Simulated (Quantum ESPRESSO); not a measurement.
# Simulated XPS, UPS and emission spectra of HgS, part 8 of 15

What would valence photoemission of HgS look like, and what sets its shape?

Quantum ESPRESSO 7.5; DFT, PBE, plane waves, ultrasoft GBRV pseudopotentials, scalar-relativistic (the session's first sound run).

So far. Step 5 (The base run: bands): The path shows an indirect gap of 1.43 eV (valence top between Γ and A, conduction bottom at Γ). The least direct gap is 1.46 eV. Step 6 (With spin–orbit coupling: self-consistent run): The run ends at a pressure of 3.59 GPa, with forces up to 0.23 eV/Å.

### Step 9. With spin–orbit coupling: bands

Level of this step: DFT, PBE, plane waves, norm-conserving PseudoDojo pseudopotentials, with spin-orbit coupling (Quantum ESPRESSO).

The input, bands.in:

```
&control
  calculation = 'bands'
  prefix = 'pes'
  outdir = './tmp'
  pseudo_dir = './pp'
  verbosity = 'high'
/
&system
  ibrav = 0
  nat = 6
  ntyp = 2
  ecutwfc = 66.0
  ecutrho = 264.0
  occupations = 'smearing'
  nbnd = 110
  smearing = 'fd'
  degauss = 0.00147
  noncolin = .true.
  lspinorb = .true.
/
&electrons
  conv_thr = 3.6e-08
  mixing_beta = 0.5
  electron_maxstep = 120
  diago_full_acc = .true.
/
ATOMIC_SPECIES
Hg 200.5920 Hg.upf
S 32.0600 S.upf
CELL_PARAMETERS angstrom
 4.145000000 0.000000000 0.000000000
 -2.072500000 3.589675299 0.000000000
 0.000000000 0.000000000 9.496000000
ATOMIC_POSITIONS crystal
Hg 0.280200000 0.280200000 0.000000000
Hg 0.000000000 0.719800000 0.333333333
Hg 0.719800000 0.000000000 0.666666667
S 0.511100000 0.511100000 0.500000000
S 0.000000000 0.488900000 0.833333333
S 0.488900000 0.000000000 0.166666667
K_POINTS crystal
93
 0.00000000 0.00000000 0.00000000 1
 0.05000000 0.00000000 0.00000000 1
 0.10000000 0.00000000 0.00000000 1
 0.15000000 0.00000000 0.00000000 1
 0.20000000 0.00000000 0.00000000 1
 0.25000000 0.00000000 0.00000000 1
 ! [... 85 more points ...]
 0.33333300 0.33333300 0.05000000 1
 0.33333300 0.33333300 0.00000000 1
```

The run is started by

```console
OMP_NUM_THREADS=1 mpirun -n 4 pw.x -nk 4 -in bands.in > bands.out
```

Output:

```text
[banner, memory and clock lines left out]
Program PWSCF v.7.5 starts

          URL

     Atomic positions and unit cell read from directory:
     ./tmp/pes.save/

     Message from routine setup:
     using ibrav=0 with symmetry is DISCOURAGED, use correct ibrav instead

     G-vector sticks info

     bravais-lattice index     =            0
     lattice parameter (alat)  =       7.8329  a.u.
     unit-cell volume          =     953.4919 (a.u.)^3
     number of atoms/cell      =            6
     number of atomic types    =            2
     number of electrons       =        78.00
     number of Kohn-Sham states=          110
     kinetic-energy cutoff     =      66.0000  Ry
     charge density cutoff     =     264.0000  Ry
     Exchange-correlation= PBE
                           (   1   4   3   4   0   0   0)
     Non magnetic calculation with spin-orbit

     celldm(1)=   7.832915  celldm(2)=   0.000000  celldm(3)=   0.000000
     celldm(4)=   0.000000  celldm(5)=   0.000000  celldm(6)=   0.000000

     crystal axes: (cart. coord. in units of alat)
               a(1) = (   1.000000   0.000000   0.000000 )
               a(2) = (  -0.500000   0.866025   0.000000 )
               a(3) = (   0.000000   0.000000   2.290953 )

     reciprocal axes: (cart. coord. in units 2 pi/alat)
               b(1) = (  1.000000  0.577350 -0.000000 )
               b(2) = (  0.000000  1.154701  0.000000 )
               b(3) = (  0.000000 -0.000000  0.436500 )

     PseudoPot. # 1 for Hg read from file:
     ./pp/Hg.upf
     Pseudo is Norm-conserving + core correction, Zval = 20.0
     Generated using ONCVPSP code by D. R. Hamann
     Using radial grid of 1246 points, 12 beta functions with:
                l(1) =   0
                l(2) =   0
                l(3) =   1
[...]
PseudoPot. # 2 for S  read from file:
     ./pp/S.upf
     Pseudo is Norm-conserving + core correction, Zval =  6.0
     Generated using ONCVPSP code by D. R. Hamann
     Using radial grid of 1146 points, 10 beta functions with:
[...]
l(9) =   2
               l(10) =   2

     atomic species   valence    mass     pseudopotential
     Hg               20.00   200.59200     Hg( 1.00)
     S                 6.00    32.06000     S ( 1.00)

      6 Sym. Ops. (no inversion) found ( 4 have fractional translation)

                                    s                        frac. trans.

      isym =  1     identity

 cryst.   s( 1) = (     1          0          0      )
                  (     0          1          0      )
                  (     0          0          1      )

 cart.    s( 1) = (  1.0000000 -0.0000000  0.0000000 )
                  (  0.0000000  1.0000000  0.0000000 )
[...]
isym =  2     180 deg rotation - cart. axis [1,0,0]

 cryst.   s( 2) = (     1          0          0      )    f =( -0.0000000 )
[...]
cart.    s( 5) = ( -0.5000000 -0.8660254  0.0000000 )    f =( -0.0000000 )
                  ( -0.8660254  0.5000000  0.0000000 )       (  0.0000000 )
                  (  0.0000000  0.0000000 -1.0000000 )       (  0.7636510 )

      isym =  6     180 deg rotation - cryst. axis [1,1,0]

 cryst.   s( 6) = (     0          1          0      )
[...]
cart.    s( 6) = ( -0.5000000  0.8660254  0.0000000 )
                  (  0.8660254  0.5000000  0.0000000 )
                  (  0.0000000  0.0000000 -1.0000000 )

   Cartesian axes

     site n.     atom                  positions (alat units)
         1        Hg     tau(   1) = (   0.1401000   0.2426603   0.0000000  )
         2        Hg     tau(   2) = (  -0.3599000   0.6233651   0.7636510  )
         3        Hg     tau(   3) = (   0.7198000   0.0000000   1.5273020  )
         4        S      tau(   4) = (   0.2555500   0.4426256   1.1454765  )
         5        S      tau(   5) = (  -0.2444500   0.4233998   1.9091275  )
         6        S      tau(   6) = (   0.4889000   0.0000000   0.3818255  )

   Crystallographic axes

     site n.     atom                  positions (cryst. coord.)
         1        Hg     tau(   1) = (  0.2802000  0.2802000  0.0000000  )
         2        Hg     tau(   2) = ( -0.0000000  0.7198000  0.3333333  )
         3        Hg     tau(   3) = (  0.7198000  0.0000000  0.6666667  )
         4        S      tau(   4) = (  0.5111000  0.5111000  0.5000000  )
         5        S      tau(   5) = ( -0.0000000  0.4889000  0.8333333  )
         6        S      tau(   6) = (  0.4889000  0.0000000  0.1666667  )

     number of k points=    93  Fermi-Dirac smearing, width (Ry)=  0.0015
                       cart. coord. in units 2pi/alat
        k(    1) = (   0.0000000   0.0000000   0.0000000), wk =   0.0107527
        k(    2) = (   0.0500000   0.0288675   0.0000000), wk =   0.0107527
        k(    3) = (   0.1000000   0.0577350   0.0000000), wk =   0.0107527
[...]
cryst. coord.
[...]
k(   92) = (   0.3333330   0.3333330   0.0500000), wk =   0.0107527
        k(   93) = (   0.3333330   0.3333330   0.0000000), wk =   0.0107527

     Dense  grid:    69099 G-vectors     FFT dimensions: (  45,  45,  96)

     Dynamical RAM for                 wfc:      28.98 MB

     Dynamical RAM for     wfc (w. buffer):      28.98 MB

     Dynamical RAM for           str. fact:       2.11 MB

     Dynamical RAM for           local pot:       0.00 MB

     Dynamical RAM for          nlocal pot:      32.41 MB

     Dynamical RAM for                qrad:      13.56 MB

     Dynamical RAM for          rho,v,vnew:      30.45 MB

     Dynamical RAM for           G-vectors:       4.48 MB

     Dynamical RAM for          h,s,v(r/c):       2.22 MB

     Dynamical RAM for          <psi|beta>:       0.83 MB

     Dynamical RAM for                 psi:      57.96 MB

     Dynamical RAM for                hpsi:      57.96 MB

     Dynamical RAM for      wfcinit/wfcrot:      43.75 MB

     The potential is recalculated from file :
     ./tmp/pes.save/charge-density

     Starting wfcs are   84 randomized atomic wfcs +   26 random wfcs

     Band Structure Calculation
     Davidson diagonalization with overlap

     Computing kpt #:     1  of    24 on this pool

     Computing kpt #:     2  of    24 on this pool

     Computing kpt #:     3  of    24 on this pool

     Computing kpt #:     4  of    24 on this pool

     Computing kpt #:     5  of    24 on this pool
```

Run time: 2.5 min. Hardware: 4 MPI ranks of Arm Neoverse V2, shared host.

The run was cut off at its time limit.

(Part 8 of 15 ends here.)

[Logs are printed without paths, hosts, clocks, repeated set-up lines and the standing remarks that a program may print on its own settings, such as how far it seeks lower states.]

[Hosts, paths, dates, database ids (printed as entryN), source tags and the programs' standing remarks are cut or masked in the printed files.]

[Maps of the electrostatic potential energy from the unnamed code leave out the sawtooth potential of an applied field or a dipole correction, so their vacuum need not be flat; work functions include it.]

[Peak lists hold at most the 14 tallest peaks of each spectrum; further lines can be left out.]
